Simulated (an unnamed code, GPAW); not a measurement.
# Polarisability and absorbance of two-dimensional WSeS (model structure)

Aim: how much light one layer of WSeS (model structure) absorbs, and at which energies. The structure is a model built here, which may or may not match a known phase. The cell is first relaxed with the unnamed code.

Method: DFT, PBE, plane-wave PAW (GPAW data sets), scalar-relativistic, RPA, optical limit, in GPAW 26.7.0.

Report form: the programs' logs are mostly left out.

## Step 1: The starting structure

The cell holds 3 atoms: 1 W, 1 Se and 1 S. Cell: a = 3.299 Å, b = 3.299 Å, c = 30.264 Å, α = 90.0°, β = 90.0°, γ = 120.0°. The S of the upper face replaced by Se in a single layer of WS2. Vacuum lies along c. The height across the vacuum is the one that the program set for its solve, not the one typed.

## Step 2: Relaxation

The structure was built or cut out here, so it is relaxed before any spectrum is computed.

This step: DFT, PBE, plane-wave PAW, default files, scalar-relativistic, relaxation (unnamed code).

input.yaml

```yaml
crystal:
  lattice:
    - [3.299047198, 0.0, 0.0]
    - [-1.649523599, 2.8570586817, 0.0]
    - [0.0, 0.0, 19.11892362]
  atoms:
    - { symbol: W, position: [0.6666666667, 0.3333333333, 0.5] }
    - { symbol: Se, position: [0.0, 0.0, 0.58452647] }
    - { symbol: S, position: [0.0, 0.0, 0.41547353] }
  periodic: [true, true, false]
kpoints:
  mp_grid: { grid: [8, 8, 1] }
scf:
  occupations: { method: fermi_dirac, width: 0.05 }
hamiltonian:
  xc: pbe
output:
  forces: true
  stress: true
relax:
  f_tol: 0.02
  max_steps: 50
  cell: {}
```

On the command line:

```
> dft run input.yaml --threads 1 --pin off --max-ram 4096MiB --backend cpu --events-out ev --progress --plain --runs-dir out
```

It took 35 s on 1 thread of Arm Neoverse V1, shared host; peak memory 0.45 GiB.

With the open boundary the program solves in a cell lengthened to 30.3 Å along the normal; volumes below are of that cell.

The steps of the relaxation:

| step | energy less that of the first step (eV) | largest force component (eV/Å) | volume (Å³) |
| --- | --- | --- | --- |
| 1 | 0.0000 | 2.4920 | 285.26 |
| 2 | -0.0761 | 1.6441 | 274.93 |
| 3 | -0.1278 | 0.0887 | 278.02 |
| 4 | -0.1283 | 0.0277 | 277.38 |
| 5 | -0.1283 | 0.0080 | 277.14 |
| 6* | -0.1280 | 0.0079 | 277.14 |

Relaxation steps marked * repeat the geometry before them on a plane-wave basis chosen anew for their cell, so energy and pressure can jump there.

The run keeps the 6 symmetry operations that it works with, so distortions that break them were not tested.

| cell as run | before | after | change |
| --- | --- | --- | --- |
| a (Å) | 3.299 | 3.252 | -1.4 % |
| b (Å) | 3.299 | 3.252 | -1.4 % |

The atoms that moved most (Å, along periodic axes as changes of fractional coordinates times the final cell, across vacuum about the mean position):

| atom | dx | dy | dz | length |
| --- | --- | --- | --- | --- |
| W1 | 0.000 | 0.000 | -0.059 | 0.059 |
| Se2 | 0.000 | 0.000 | 0.039 | 0.039 |
| S3 | 0.000 | 0.000 | 0.020 | 0.020 |

Final coordinates:

```
W Se S
1.0
     3.25178    0.00000    0.00000
    -1.62589    2.81612    0.00000
     0.00000    0.00000   30.26422
W Se S
1 1 1
Cartesian
  1.6259 0.9387 9.5010
  0.0000 0.0000 11.2141
  0.0000 0.0000 7.9633
```

The relaxation ends with a largest force component of 0.0079 eV/Å.

## Step 3: Ground state

First the ground state: is it a metal or has it a gap?

This step: DFT, PBE, plane-wave PAW (GPAW data sets), scalar-relativistic, ground state (GPAW 26.7.0).

The cell differs from the one that the last finished run ended in (c 30.264 → 19.119 Å).

gs.py

```python
from ase import Atoms
from ase.dft.bandgap import bandgap
from gpaw import GPAW, PW, FermiDirac

atoms = Atoms(['W', 'Se', 'S'],
              cell=[[3.251777598897, 0.000000000029, 0.000000000000],
                    [-1.625888799474, 2.816122008088, 0.000000000000],
                    [0.000000000000, 0.000000000000, 19.118923620000]],
              scaled_positions=[[0.666666666667, 0.333333333333, 0.495409748200],
                                [1.000000000000, 1.000000000000, 0.585013557900],
                                [1.000000000000, 1.000000000000, 0.414986442100]],
              pbc=[True, True, False])
atoms.calc = GPAW(mode=PW(500), xc='PBE', kpts={'size': (8, 8, 1), 'gamma': True},
                  occupations=FermiDirac(0.05), maxiter=150, txt='gs.txt')
print('energy (eV)', atoms.get_potential_energy())
print('Fermi level (eV)', atoms.calc.get_fermi_level())
print('valence electrons', atoms.calc.get_number_of_electrons())
print('gap (eV)', bandgap(atoms.calc, output=None)[0])
print('direct gap (eV)', bandgap(atoms.calc, direct=True, output=None)[0])
atoms.calc.write('gs.gpw')
```

On the command line:

```
> OMP_NUM_THREADS=1 python gs.py
```

Read-outs, printed or worked out from the files:

* energy: -21.22 eV
* Fermi energy: -0.08345 eV
* gap on the k-mesh: 1.992 eV
* direct gap on the mesh: 2.080 eV
* electrons: 26

There is a gap, 1.99 eV on this mesh (points off the mesh can give less), so no carriers' term is needed.

## Step 4: Bands for the response

The response needs many more empty bands than the density does.

This step: DFT, PBE, plane-wave PAW (GPAW data sets), scalar-relativistic, bands at fixed density (GPAW 26.7.0).

nscf.py

```python
from ase.dft.bandgap import bandgap
from gpaw import GPAW, FermiDirac

calc = GPAW('gs.gpw').fixed_density(kpts={'size': (24, 24, 1), 'gamma': True}, nbands=52, convergence={'bands': 46},
                                    occupations=FermiDirac(0.001), txt='nscf.txt')
print('gap (eV)', bandgap(calc, output=None)[0])
print('direct gap (eV)', bandgap(calc, direct=True, output=None)[0])
print('top band over the Fermi level (eV)', min(calc.get_eigenvalues(kpt=k)[45] for k in range(len(calc.get_ibz_k_points()))) - calc.get_fermi_level())
calc.write('full.gpw', mode='all')
```

On the command line:

```
> OMP_NUM_THREADS=1 python nscf.py
```

Read-outs, printed or worked out from the files:

- gap on the k-mesh: 1.696 eV
- direct gap on the mesh: 1.696 eV

## Step 5: Dielectric function, RPA

Local fields let the induced charge screen the field inside the cell, which as a rule lowers ε, most along directions where the density is uneven.

This step: DFT, PBE, plane-wave PAW (GPAW data sets), scalar-relativistic, RPA, optical limit (GPAW 26.7.0).

df.py

```python
from gpaw.response.df import DielectricFunction

df = DielectricFunction('full.gpw', frequencies={'type': 'nonlinear', 'domega0': 0.03, 'omega2': 8},
                        ecut=50,
                        eta=0.15,
                        nbands=46,
                        truncation='2D',
                        txt='df.txt')
for direction in ['x', 'z']:
    df.get_polarizability(xc='RPA', direction=direction, filename=f'df_{direction}.csv')
```

On the command line:

```
> OMP_NUM_THREADS=1 python df.py
```

Read-outs, printed or worked out from the files:

- static polarisability along x: 6.062 Å
- strongest absorbance peak: 4.044 eV
- peak absorbance: 16.84 %

Some rows of df_x.csv (energy; Re and Im without local fields; Re and Im with them):

```text
0.000000, 6.447766, -0.000000, 6.061604, -0.000000
0.460735, 6.570865, 0.084027, 6.172475, 0.075497
0.943989, 7.025508, 0.219297, 6.578922, 0.194539
1.451455, 8.230621, 0.687203, 7.634621, 0.587737
1.984998, 8.761762, 2.819080, 8.173030, 2.369426
2.546682, 9.447128, 7.566884, 9.645225, 5.929895
3.138794, 3.966455, 8.684740, 4.888218, 9.606714
3.763875, 2.961288, 6.911961, 2.304866, 7.123693
4.424758, 0.197404, 6.659873, -0.210051, 6.488096
5.124608, 0.561033, 5.219169, 0.025767, 4.707672
5.866977, -0.750064, 4.663006, -0.746464, 4.173186
6.655862, -1.610806, 3.960791, -1.363608, 3.791644
7.495775, -1.429693, 2.211268, -1.448606, 2.118724
8.391833, -1.138418, 2.039541, -1.192406, 1.983106
9.349861, -0.579985, 2.090344, -0.731594, 1.838468
10.376517, -0.717193, 2.126958, -0.756835, 1.761162
11.479449, -1.165350, 1.806752, -1.037060, 1.503054
12.667487, -1.255551, 1.407733, -1.018598, 1.168128
13.950874, -1.116920, 0.934973, -0.917706, 0.761010
15.341572, -1.086522, 0.677104, -0.870370, 0.622741
16.853625, -0.958272, 0.472637, -0.732400, 0.402196
```

Values under the direct gap are tails of Lorentzian lines. Absorbance of the free sheet, E ∥ x against photon energy; read off at these points:

| photon energy (eV) | absorbance of the free sheet, E ∥ x (%) |
| --- | --- |
| 0.00 | 0 |
| 0.50 | 0.0264 |
| 1.00 | 0.137 |
| 1.50 | 0.656 |
| 2.00 | 2.95 |
| 2.50 | 7.71 |
| 3.00 | 14.5 |
| 3.18 | 16.0 |
| 3.50 | 15.0 |
| 4.00 | 16.7 |
| 4.50 | 15.1 |
| 5.00 | 12.4 |
| 5.50 | 13.6 |
| 6.00 | 13.3 |
| 6.50 | 14.4 |
| 7.00 | 13.6 |
| 7.50 | 9.16 |
| 8.00 | 9.43 |
| 8.50 | 8.95 |
| 9.00 | 8.82 |
| 9.50 | 9.73 |
| 10.00 | 9.97 |
| 10.50 | 10.5 |
| 11.00 | 11.1 |
| 11.50 | 9.85 |
| 12.00 | 9.05 |
| 12.50 | 8.43 |
| 13.00 | 8.38 |
| 13.50 | 7.03 |
| 14.00 | 6.38 |
| 14.50 | 6.81 |
| 15.00 | 5.94 |
| 15.50 | 5.57 |
| 16.00 | 5.34 |
| 16.50 | 4.65 |
| 17.00 | 4.03 |

Values under the direct gap are tails of Lorentzian lines. Table of Im polarisability per area by photon energy; read off at these points:

| photon energy (eV) | E ∥ x (Å) | E ∥ z (Å) |
| --- | --- | --- |
| 0.00 | 0 | 0 |
| 0.50 | 0.0829 | 2.2e-4 |
| 1.00 | 0.215 | 4.6e-4 |
| 1.50 | 0.692 | 7.4e-4 |
| 2.00 | 2.40 | 0.00112 |
| 2.50 | 5.29 | 0.00216 |
| 3.00 | 8.95 | 0.00550 |
| 3.14 | 9.60 | 0.00631 |
| 3.50 | 7.97 | 0.0103 |
| 4.00 | 7.97 | 0.0122 |
| 4.50 | 6.26 | 0.0136 |
| 5.00 | 4.47 | 0.0195 |
| 5.50 | 4.51 | 0.0369 |
| 6.00 | 4.02 | 0.0370 |
| 6.50 | 4.08 | 0.0396 |
| 7.00 | 3.56 | 0.0480 |
| 7.50 | 2.12 | 0.0588 |
| 8.00 | 2.05 | 0.0640 |
| 8.50 | 1.82 | 0.0741 |
| 9.00 | 1.69 | 0.0837 |
| 9.50 | 1.79 | 0.0768 |
| 10.00 | 1.75 | 0.0925 |
| 10.50 | 1.76 | 0.0704 |
| 11.00 | 1.79 | 0.0895 |
| 11.50 | 1.50 | 0.119 |
| 12.00 | 1.31 | 0.123 |
| 12.50 | 1.16 | 0.123 |
| 13.00 | 1.11 | 0.117 |
| 13.50 | 0.883 | 0.157 |
| 14.00 | 0.767 | 0.168 |
| 14.50 | 0.794 | 0.163 |
| 15.00 | 0.664 | 0.182 |
| 15.50 | 0.599 | 0.179 |
| 16.00 | 0.555 | 0.204 |
| 16.50 | 0.465 | 0.216 |
| 17.00 | 0.389 | 0.253 |

Re polarisability per area against photon energy:

| photon energy (eV) | E ∥ x (Å) | E ∥ z (Å) |
| --- | --- | --- |
| 0.0 | 6.06 | 0.390 |
| 0.5 | 6.19 | 0.391 |
| 1.0 | 6.65 | 0.392 |
| 1.5 | 7.80 | 0.394 |
| 2.0 | 8.22 | 0.397 |
| 2.5 | 9.83 | 0.402 |
| 3.0 | 6.70 | 0.407 |
| 3.5 | 2.35 | 0.411 |
| 4.0 | 1.39 | 0.413 |
| 4.5 | -0.517 | 0.422 |
| 5.0 | -0.251 | 0.431 |
| 5.5 | -0.592 | 0.433 |
| 6.0 | -0.786 | 0.432 |
| 6.5 | -0.996 | 0.437 |
| 7.0 | -1.58 | 0.444 |
| 7.5 | -1.44 | 0.448 |
| 8.0 | -1.00 | 0.449 |
| 8.5 | -1.17 | 0.445 |
| 9.0 | -0.648 | 0.455 |
| 9.5 | -0.743 | 0.450 |
| 10.0 | -0.766 | 0.454 |
| 10.5 | -0.798 | 0.460 |
| 11.0 | -0.971 | 0.488 |
| 11.5 | -1.04 | 0.501 |
| 12.0 | -1.13 | 0.491 |
| 12.5 | -1.01 | 0.487 |
| 13.0 | -1.11 | 0.518 |
| 13.5 | -1.08 | 0.526 |
| 14.0 | -0.895 | 0.513 |
| 14.5 | -0.938 | 0.528 |
| 15.0 | -0.900 | 0.552 |
| 15.5 | -0.842 | 0.555 |
| 16.0 | -0.847 | 0.582 |
| 16.5 | -0.794 | 0.598 |
| 17.0 | -0.698 | 0.611 |

The most distinct maxima of the absorbance of the free sheet, E ∥ x lie at 4.02 and 10.95 eV, the highest at 4.02 eV. 

## Step 6: Summary of results

```yaml
static_polarisability_along_x: 6.06 Å
strongest_absorbance_peak: 4.04 eV
peak_absorbance: 16.8 %
```

In words: At this level (PBE, RPA) the WSeS sheet has a static in-plane polarisability of 6.06 Å and absorbs 4.2 % of green light at normal incidence. In the base run the highest peak of the absorbance is 16.8 % of normally incident light, at 4.04 eV (E ∥ x, up to 17 eV). On the mesh the gap is 1.70 eV and the least direct gap 1.70 eV. Excitons and phonon-assisted transitions are missing; PBE gaps are as a rule too small, which pulls the onset down and the polarisability up. Spin-orbit coupling is left out although heavy atoms are present. The sum runs over mesh points, so small or evenly spaced maxima can still be ripples of the mesh. The curves end at 17 eV, about where the summed bands run out. GPAW gives the polarisability directly, with the Coulomb interaction cut off across the sheet. In this version of GPAW the matrix elements of the optical limit are incomplete, which can lower ε − 1 by up to a tenth where first-row anions or d states rule, and shift it by more in d metals.

[Machine, clock and banner lines and Python warnings are left out of the logs.]

[Logs are printed without paths, hosts, clocks, repeated set-up lines and the standing remarks that a program may print on its own settings, such as how far it seeks lower states.]

[Hosts, paths, dates, database ids (printed as entryN), source tags and the programs' standing remarks are cut or masked in the printed files.]
